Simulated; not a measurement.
## How KBr (Fm-3m) expands on warming

Wanted: α(T), C_P(T) and B(T) of KBr in the quasi-harmonic approximation.

Measurements to reproduce:
- volume expansion coefficient 116.1 1e-6/K and heat capacity C_P per formula unit 52.3 J/mol/K near room temperature (given in “High-Throughput Prediction of Finite-Temperature Properties using the Quasi-Harmonic Approximation”, 2016, arXiv:1603.06924)
- volume expansion coefficient 117.6 1e-6/K near room temperature (given in “Descriptors for thermal expansion in solids”, 2017, arXiv:1701.03966)

Method: DFT LDA, scalar-relativistic, plane waves, PAW, in the first sound run; inputs show where later runs differ.

### 1. Starting point

Symmetry: Fm-3m, No. 225, cubic system. The conventional cell has a = 6.600 Å, b = 6.600 Å, c = 6.600 Å, α = 90.00°, β = 90.00°, γ = 90.00°. Nearest to K lie 6 Br at 3.30 Å. Br has 6 K at 3.30 Å nearest. Farther neighbours and most contacts between anions are not listed.

### 2. Probe on a coarse mesh

Before spending time, one coarse run tells the gap and the pressure of the starting cell.

Input file input.yaml:

```yaml
crystal:
  lattice:
    - [0.0, 3.3, 3.3]
    - [3.3, 0.0, 3.3]
    - [3.3, 3.3, 0.0]
  atoms:
    - { symbol: K, position: [0.0, 0.0, 0.0] }
    - { symbol: Br, position: [0.5, 0.5, 0.5] }
kpoints:
  mp_grid: { grid: [6, 6, 6] }
hamiltonian:
  xc: lda
scf:
  occupations: { method: gaussian, width: 0.1 }
output:
  forces: true
  stress: true
  eigenvalues: true
```

Run with:

```bash
$ dft run input.yaml --threads 4 --pin off --max-ram 16384MiB --backend cpu --events-out ev --progress --plain --runs-dir out
```

Numbers of over 12 decimals in the logs are rounded to 6 here.

What it wrote:

```text
Engine: dft, aarch64-unknown-linux-gnu
Pseudopotentials: kind: paw
Pseudopotential: K, paw, valence charge 9, recommended cutoff 420 eV (normal), K.paw
Pseudopotential: Br, paw, valence charge 7, recommended cutoff 420 eV (normal), Br.paw
Functional definition: SPW92
  exchange = slater_x
  correlation = pw_c
Crystal: 2 atoms, lattice volume = 71.874 Å³
Basis set: ecut = 420 eV, 1411 PW (Γ)
Bands: 12, of which v1, the nominal top of the filled ones, is band 8 counted from 1 (7 counted from 0)
Symmetry: 48 space group operations
Space group: Fm-3m (ITA 225), of the structure as read, at distance tolerance 4.2e-5 Å
k-points: 16 of 216
Non-local potential: K, projectors of the file, l = 0: 3, l = 1: 2, l = 2: 2
Non-local potential: Br, projectors of the file, l = 0: 2, l = 1: 2, l = 2: 2
PAW form: soft (Blöchl's): semilocal exchange-correlation on the pseudo side does not see the compensation charge
PAW frozen core: K, regenerated for the run's functional, and the local potential with it (the file was generated under x = pbe(κ = 0.804, μ = 0.219515), c = pbe(β = 0.066725))
PAW frozen core: Br, regenerated for the run's functional, and the local potential with it (the file was generated under x = pbe(κ = 0.804, μ = 0.219515), c = pbe(β = 0.066725))
PAW one-centre angular grid: K, 110 points (default); XC on 64 Gauss nodes
PAW one-centre angular grid: Br, 110 points (default); XC on 64 Gauss nodes
Initial density: superposition of atomic densities (neutral atoms: chi_scale 0, normalization atom), corrected by the library's trained network
Initial wavefunctions: pseudopotential atomic-orbital guess
Functional: x = slater, c = lda
SCF iter   1: F=—  HF=-4193.600113 eV  |F-HF|=—  |Δ(HF+E_count)|=         —  Δρ=4.66e-3  dr2=9.52e-3  ethr=1.77e-3  ⟨swp⟩=6.1  Hψ=1232  notcnv=0
preconditioner: auto → none  [insulator: Δε(μ)=3.992 eV  Ē_g=14.429 eV  σ=0.100 eV  W_gap=1.00  n_scr=14 (ndim 8)  ℏωp=16.4 eV  f_vac=0.056  D(μ)=0.00/eV (n_scr^D=0)  ε∞_Penn≈2.3]
SCF iter   2: F=—  HF=-4193.597278 eV  |F-HF|=—  |Δ(HF+E_count)|=   2.84e-3  Δρ=2.27e-3  dr2=1.78e-3  ethr=5.95e-5  ⟨swp⟩=1.9  Hψ=379  notcnv=0
SCF iter   3: F=—  HF=-4193.596833 eV  |F-HF|=—  |Δ(HF+E_count)|=   4.45e-4  Δρ=1.62e-4  dr2=1.24e-5  ethr=1.11e-5  ⟨swp⟩=1.0  Hψ=192  notcnv=0
SCF iter   4: F=—  HF=-4193.596835 eV  |F-HF|=—  |Δ(HF+E_count)|=   1.96e-6  Δρ=2.99e-5  dr2=4.67e-7  ethr=7.77e-8  ⟨swp⟩=2.0  Hψ=320  notcnv=0
iter 5 did not close the SCF: its close was put off for the readings that it lacked (scf_convergence_deferred on its scf_iter line)
SCF iter   5: F=-4193.596834 eV  HF=-4193.596834 eV  |F-HF|=1.13e-8  |Δ(HF+E_count)|=   1.77e-7  Δρ=1.44e-5  dr2=3.96e-8  ethr=2.92e-9  ⟨swp⟩=2.0  Hψ=292  notcnv=0
SCF iter   6: F=-4193.596834 eV  HF=-4193.596834 eV  |F-HF|=6.26e-9  |Δ(HF+E_count)|=   2.95e-9  Δρ=3.21e-6  dr2=8.44e-9  ethr=2.47e-10  ⟨swp⟩=3.7  Hψ=851  notcnv=0
SCF 1 converged in 6 iterations: F = -4193.596834 eV  dr2 = 8.44e-9
  greatest PAW one-centre occupation: 0.985 electrons in one spin orbital (limit 2), on the K atom at site 0 (counted from 0), in its partial waves of l = 0
SCF converged after 6 iterations
Free energy (F): -4193.596834 eV
Harris-Foulkes:  -4193.596834 eV  (|F-HF|=6.26e-9)
Internal energy: -4193.596834 eV  (E = F + TS)
E sigma→0 (E₀):  -4193.596834 eV
Fermi energy:    2.803775 eV
--- Per-component energies (eV) ---
  E_band       = -136.998587
  E_kinetic    = 387.767638
  E_local      = -841.624502  (includes V_loc(G=0)·N_el)
  E_nonlocal   = 87.034363
  E_hartree    = 270.620784
  E_xc         = -394.594866
  E_vxc        = -268.879608  (∫ρ·V_xc dr)
  E_paw        = -2903.278413  (= ΣΔE_a)
  E_vpaw       = -42.539569  (= ΣTr[D̂ρ^β])
  E_aug_tail   = -0.000004  (compensation charges beyond the density's cutoff)
  E_ewald      = -799.985846
  E_core_change = 0.464011  (= ΣΔE_core)
  E_smearing   = -0.000000  (= −TS)
  E_closure    = 0.000000  (closes the sum)
  Σ components = -4193.596834   (vs F -4193.596834, Δ=0.00e0)
--- Forces (eV/Å), atoms counted from 1 ---
  atom   1  K     -0.00000000     0.00000000     0.00000000
  atom   2  Br     0.00000000    -0.00000000    -0.00000000
  max |Σ_I F_I| component: 1.15e-30 eV/Å
--- Stress (GPa, compression-positive) ---
       -1.644176       0.000000      -0.000000
        0.000000      -1.644176       0.000000
       -0.000000       0.000000      -1.644176
  P = ⅓ Tr σ = -1.6442 GPa (-16.442 kbar)
--- Band table (eV; the first three rows and the last of 16) ---
  k-point 0: bands = [... 4 lower, -10.3458, 0.7872, 0.7872, 0.7872, 4.8176, 8.1438, 8.1438, 8.1438]
  k-point 1: bands = [... 4 lower, -10.2866, 0.3909, 0.6935, 0.6935, 5.4988, 7.9821, 8.4701, 8.4701]
  k-point 2: bands = [... 4 lower, -10.1768, -0.2120, 0.5184, 0.5184, 6.6294, 8.2109, 9.3400, 9.3400]
  k-point 15: bands = [... 4 lower, -10.2924, 0.0441, 0.2848, 0.3161, 7.0919, 8.3912, 8.7809, 9.7667]
```

It took 0.92 s on 4 threads of Arm Neoverse V1, shared host; peak memory 0.28 GiB.

Numbers from this step:

| Property | Result |
| --- | --- |
| pressure | -1.644 GPa |
| gap on the k-mesh | 4.030 eV |
| volume per atom | 35.94 Å³ |

The start is under -1.6 GPa at this level and looks like an insulator or semiconductor on this mesh.

### 3. Relaxation

The vibrations must be taken about the equilibrium of this functional, not about the starting cell, so the structure is relaxed.

input.yaml, the sections that differ from step 2:

```yaml
scf:
  occupations: { method: gaussian, width: 0.02 }
relax:
  adjacent_minimum: "off"
  f_tol: 0.005
  max_steps: 80
  cell: { stress_tol: 0.05 }
# crystal, kpoints, hamiltonian, output: as in step 2
```

What it wrote:

```text
[...]
Crystal: 2 atoms, lattice volume = 71.874 Å³
Basis set: ecut = 420 eV, 1411 PW (Γ)
Bands: 12, of which v1, the nominal top of the filled ones, is band 8 counted from 1 (7 counted from 0)
Symmetry: 48 space group operations
[...]
k-points: 16 of 216
[...]
SCF iter   1: F=—  HF=-4193.600107 eV  |F-HF|=—  |Δ(HF+E_count)|=         —  Δρ=4.66e-3  dr2=9.51e-3  ethr=1.77e-3  ⟨swp⟩=6.8  Hψ=1335  notcnv=0
[...]
SCF iter   6: F=-4193.596834 eV  HF=-4193.596834 eV  |F-HF|=6.56e-9  |Δ(HF+E_count)|=   2.85e-9  Δρ=3.18e-6  dr2=8.75e-9  ethr=2.44e-10  ⟨swp⟩=2.8  Hψ=666  notcnv=0
SCF 1 converged in 6 iterations: F = -4193.596834 eV  dr2 = 8.75e-9
[...]
relax step   1: F+E_penalty+E_count = -4193.59683445 eV  Δ(F+E_penalty+E_count) = +0.000e0 eV  max|allowed force component| = 5.785e-30 eV/Å  Δτ_max = 0.0000 Å  P = -1.644 GPa  Ω = 71.874 Å³  (6 SCF iters, dr2 threshold 1.00e-7 eV, accepted)
Crystal: 2 atoms, lattice volume = 68.326 Å³
Basis set: ecut = 420 eV, 1363 PW (Γ)
[...]
iter 1 solved again at ethr=9.46e-6 eV; its pass at ethr=3.10e-3 eV (dr2=1.51e-3 eV) is discarded
[...]
SCF iter   5: F=-4193.626539 eV  HF=-4193.626539 eV  |F-HF|=6.74e-9  |Δ(HF+E_count)|=   2.46e-8  Δρ=6.11e-6  dr2=1.44e-8  ethr=1.25e-9  ⟨swp⟩=6.2  Hψ=951  notcnv=0
SCF 2 converged in 5 iterations: F = -4193.626539 eV  dr2 = 1.44e-8
relax step   2: F+E_penalty+E_count = -4193.62653932 eV  Δ(F+E_penalty+E_count) = -2.970e-2 eV  max|allowed force component| = 5.752e-30 eV/Å  Δτ_max = 0.0000 Å  P = -0.972 GPa  Ω = 68.326 Å³  energy of the carried Pulay correction = +3.248e-4 eV  (5 SCF iters, dr2 threshold 2.00e-7 eV, accepted)
Crystal: 2 atoms, lattice volume = 63.781 Å³
Basis set: ecut = 420 eV, 1243 PW (Γ)
[...]
SCF iter   5: F=-4193.637892 eV  HF=-4193.637892 eV  |F-HF|=8.97e-9  |Δ(HF+E_count)|=   8.05e-8  Δρ=7.81e-6  dr2=2.01e-8  ethr=1.25e-9  ⟨swp⟩=6.5  Hψ=981  notcnv=0
SCF 3 converged in 5 iterations: F = -4193.637892 eV  dr2 = 2.01e-8
relax step   3: F+E_penalty+E_count = -4193.63789241 eV  Δ(F+E_penalty+E_count) = -1.135e-2 eV  max|allowed force component| = 4.585e-30 eV/Å  Δτ_max = 0.0000 Å  P = +0.291 GPa  Ω = 63.781 Å³  energy of the carried Pulay correction = +7.657e-4 eV  (5 SCF iters, dr2 threshold 2.00e-7 eV, accepted)
[...]
relax step   4: F+E_penalty+E_count = -4193.63858129 eV  Δ(F+E_penalty+E_count) = -6.889e-4 eV  max|allowed force component| = 2.643e-29 eV/Å  Δτ_max = 0.0000 Å  P = -0.032 GPa  Ω = 64.775 Å³  energy of the carried Pulay correction = +6.668e-4 eV  (4 SCF iters, dr2 threshold 2.00e-7 eV, accepted)
[...]
SCF iter   6: F=-4193.637932 eV  HF=-4193.637932 eV  |F-HF|=0.00e0  |Δ(HF+E_count)|=  7.28e-12  Δρ=5.02e-8  dr2=4.74e-13  ethr=1.00e-12  ⟨swp⟩=5.8  Hψ=767  notcnv=0
SCF 5 converged in 6 iterations: F = -4193.637932 eV  dr2 = 4.74e-13
relax step   5: F+E_penalty+E_count = -4193.63793232 eV  Δ(F+E_penalty+E_count) = +6.490e-4 eV  max|allowed force component| = 1.630e-29 eV/Å  Δτ_max = 0.0000 Å  P = -0.033 GPa  Ω = 64.775 Å³  stress off target by 3.34e-2 GPa  SCF on the basis re-selected at this cell (its energy is not comparable with the rows above)  (6 SCF iters)
basis re-selected at this cell: Δ(F+E_penalty+E_count) = +6.490e-4 eV, ΔP = -0.001 GPa vs the last step (what re-selecting the basis moved, of the pressure what is left beyond the Pulay correction that the steps carried, after the strain that the cell walked since its last selection, with what the two solves' SCF thresholds leave and, on support functions, any second-order correction that the steps lacked; it is no m [...]
SCF converged after 6 iterations
Free energy (F): -4193.637932 eV
[...]
Internal energy: -4193.637932 eV  (E = F + TS)
E sigma→0 (E₀):  -4193.637932 eV
Fermi energy:    3.700478 eV
[...]
--- Stress (GPa, compression-positive) ---
       -0.033350      -0.000000      -0.000000
       -0.000000      -0.033350      -0.000000
       -0.000000      -0.000000      -0.033350
  P = ⅓ Tr σ = -0.0334 GPa (-0.334 kbar)
--- Band table (eV; the first three rows and the last of 16) ---
  k-point 0: bands = [... 4 lower, -9.4063, 1.5424, 1.5424, 1.5424, 5.8585, 8.8947, 8.8947, 8.8947]
  k-point 1: bands = [... 4 lower, -9.3290, 1.0707, 1.4203, 1.4203, 6.6073, 8.7611, 9.2565, 9.2565]
  k-point 2: bands = [... 4 lower, -9.1847, 0.3593, 1.1956, 1.1956, 7.6836, 9.2220, 10.2247, 10.2247]
  k-point 15: bands = [... 4 lower, -9.3373, 0.6986, 0.9380, 1.0038, 7.8182, 9.5778, 9.7964, 10.9263]
--- Relaxed structure (4 steps of the walk, 4 accepted, 1 SCFs on fresh bases) ---
  F+E_penalty+E_count = -4193.63793232 eV   max|allowed force component| = 1.630e-29 eV/Å   (the final SCF, on the basis selected at the relaxed cell)
  cell:  # Å, volume = 64.7747 Å³
    - [0, 3.187561, 3.187561]
    - [3.187561, 0, 3.187561]
    - [3.187561, 3.187561, 0]
  atoms:
    - { symbol: K, position: [0, 0, 0] }
    - { symbol: Br, position: [0.500000, 0.500000, 0.500000] }
```

Run time: 2.2 s. Hardware: 4 threads; peak memory 0.31 GiB; 6 s of CPU time.

Relaxation path:

```
step  energy less that of the first step (eV)  largest force component (eV/Å)  pressure (GPa)  volume (Å³)
   1                                   0.0000                          0.0000           -1.64        71.87
   2                                  -0.0297                          0.0000           -0.97        68.33
   3                                  -0.0411                          0.0000            0.29        63.78
   4                                  -0.0417                          0.0000           -0.03        64.77
  5*                                  -0.0411                          0.0000           -0.03        64.77
```

Relaxation steps marked * repeat the geometry before them on a plane-wave basis chosen anew for their cell, so energy and pressure can jump there.

The run keeps the 48 symmetry operations that it works with, so distortions that break them were not tested.

```
conventional cell, symmetrised  before  after  change
                         a (Å)   6.600  6.375  -3.4 %
                         b (Å)   6.600  6.375  -3.4 %
                         c (Å)   6.600  6.375  -3.4 %
              volume (Å³/atom)   35.94  32.39  -9.9 %
```

The relaxed structure:

```
K Br
1.0
     0.00000    3.18756    3.18756
     3.18756    0.00000    3.18756
     3.18756    3.18756    0.00000
K Br
1 1
Direct
  0.00000 0.00000 0.00000
  0.50000 0.50000 0.50000
```

Numbers from this step:

```
pressure          : -0.03335 GPa
gap on the k-mesh : 4.316 eV
volume per atom   : 32.39 Å³
```

The relaxation ends with a pressure of -0.03 GPa.

### 4. A second relaxation

The relaxation is run once more from where the first one ended, as the script does after a large change of volume or of the gap, with mesh and occupations reviewed.

input.yaml, as its differences from that of step 3:

```diff
@@ -2,5 +2,5 @@
   lattice:
-    - [0.0, 3.3, 3.3]
-    - [3.3, 0.0, 3.3]
-    - [3.3, 3.3, 0.0]
+    - [0.0, 3.1875607726, 3.1875607726]
+    - [3.1875607726, 0.0, 3.1875607726]
+    - [3.1875607726, 3.1875607726, 0.0]
   atoms:
```

What it wrote:

```text
[...]
Crystal: 2 atoms, lattice volume = 64.775 Å³
Basis set: ecut = 420 eV, 1243 PW (Γ)
Bands: 12, of which v1, the nominal top of the filled ones, is band 8 counted from 1 (7 counted from 0)
Symmetry: 48 space group operations
[...]
k-points: 16 of 216
[...]
k-point 15: bands = [... 4 lower, -9.3373, 0.6986, 0.9380, 1.0038, 7.8182, 9.5778, 9.7964, 10.9263]
--- Relaxed structure (1 steps of the walk, 1 accepted, 1 SCFs on fresh bases) ---
[...]
cell:  # Å, volume = 64.7747 Å³
    - [0.0, 3.1875607726, 3.1875607726]
    - [3.1875607726, 0.0, 3.1875607726]
    - [3.1875607726, 3.1875607726, 0.0]
  atoms:
    - { symbol: K, position: [0.0, 0.0, 0.0] }
    - { symbol: Br, position: [0.500000, 0.500000, 0.500000] }
[key lines of the parts left out:]
SCF converged after 4 iterations
Free energy (F): -4193.637932 eV
Fermi energy:    3.700478 eV
P = ⅓ Tr σ = -0.0334 GPa (-0.334 kbar)
```

The job ended after 1.2 s (4 threads; peak memory 0.3 GiB; 2.7 s of CPU time).

Little changed from the start: no atom moved by 0.005 Å and no cell edge by 0.1 %.

### 5. Tight relaxation

The thresholds are tightened for a last relaxation ahead of the phonons, and where mesh or smearing change with them the cell follows.

input.yaml, the sections that differ from step 4:

```yaml
kpoints:
  mp_grid: { grid: [8, 8, 8] }
scf:
  occupations: { method: fixed }
relax:
  adjacent_minimum: "off"
  f_tol: 0.001
  max_steps: 60
  cell: { stress_tol: 0.01 }
# crystal, hamiltonian, output: as in step 4
```

What it wrote:

```text
[...]
Crystal: 2 atoms, lattice volume = 64.775 Å³
Basis set: ecut = 420 eV, 1243 PW (Γ)
Bands: 12, of which v1, the nominal top of the filled ones, is band 8 counted from 1 (7 counted from 0)
Symmetry: 48 space group operations
[...]
k-points: 29 of 512
[...]
k-point 28: bands = [... 4 lower, -9.2807, 0.8489, 0.8489, 0.8637, 8.7525, 8.7525, 9.9289, 10.7144]
--- Relaxed structure (3 steps of the walk, 3 accepted, 1 SCFs on fresh bases) ---
[...]
cell:  # Å, volume = 64.6665 Å³
    - [0, 3.185784, 3.185784]
    - [3.185784, 0, 3.185784]
    - [3.185784, 3.185784, 0]
  atoms:
    - { symbol: K, position: [0, 0, 0] }
    - { symbol: Br, position: [0.500000, 0.500000, 0.500000] }
[key lines of the parts left out:]
SCF converged after 6 iterations
Free energy (F): -4193.637960 eV
Fermi energy:    1.555371 eV
P = ⅓ Tr σ = 0.0002 GPa (0.002 kbar)
```

The job ended after 1.8 s (4 threads; peak memory 0.32 GiB).

Little changed from the start: no atom moved by 0.005 Å and no cell edge by 0.1 %.

Numbers from this step:

| Property | Result |
| --- | --- |
| pressure | 1.79e-4 GPa |
| gap on the k-mesh | 4.321 eV |
| volume per atom | 32.33 Å³ |

The residual pressure is 1.8e-4 GPa, small enough for phonons.

(Continued in part 2 of 4.)

[Logs are printed without paths, hosts, clocks, repeated set-up lines and the standing remarks that a program may print on its own settings, such as how far it seeks lower states.]

[Hosts, paths, dates, database ids (printed as entryN), source tags and the programs' standing remarks are cut or masked in the printed files.]

[A step with changed settings may run another functional than the one named; its input shows which.]
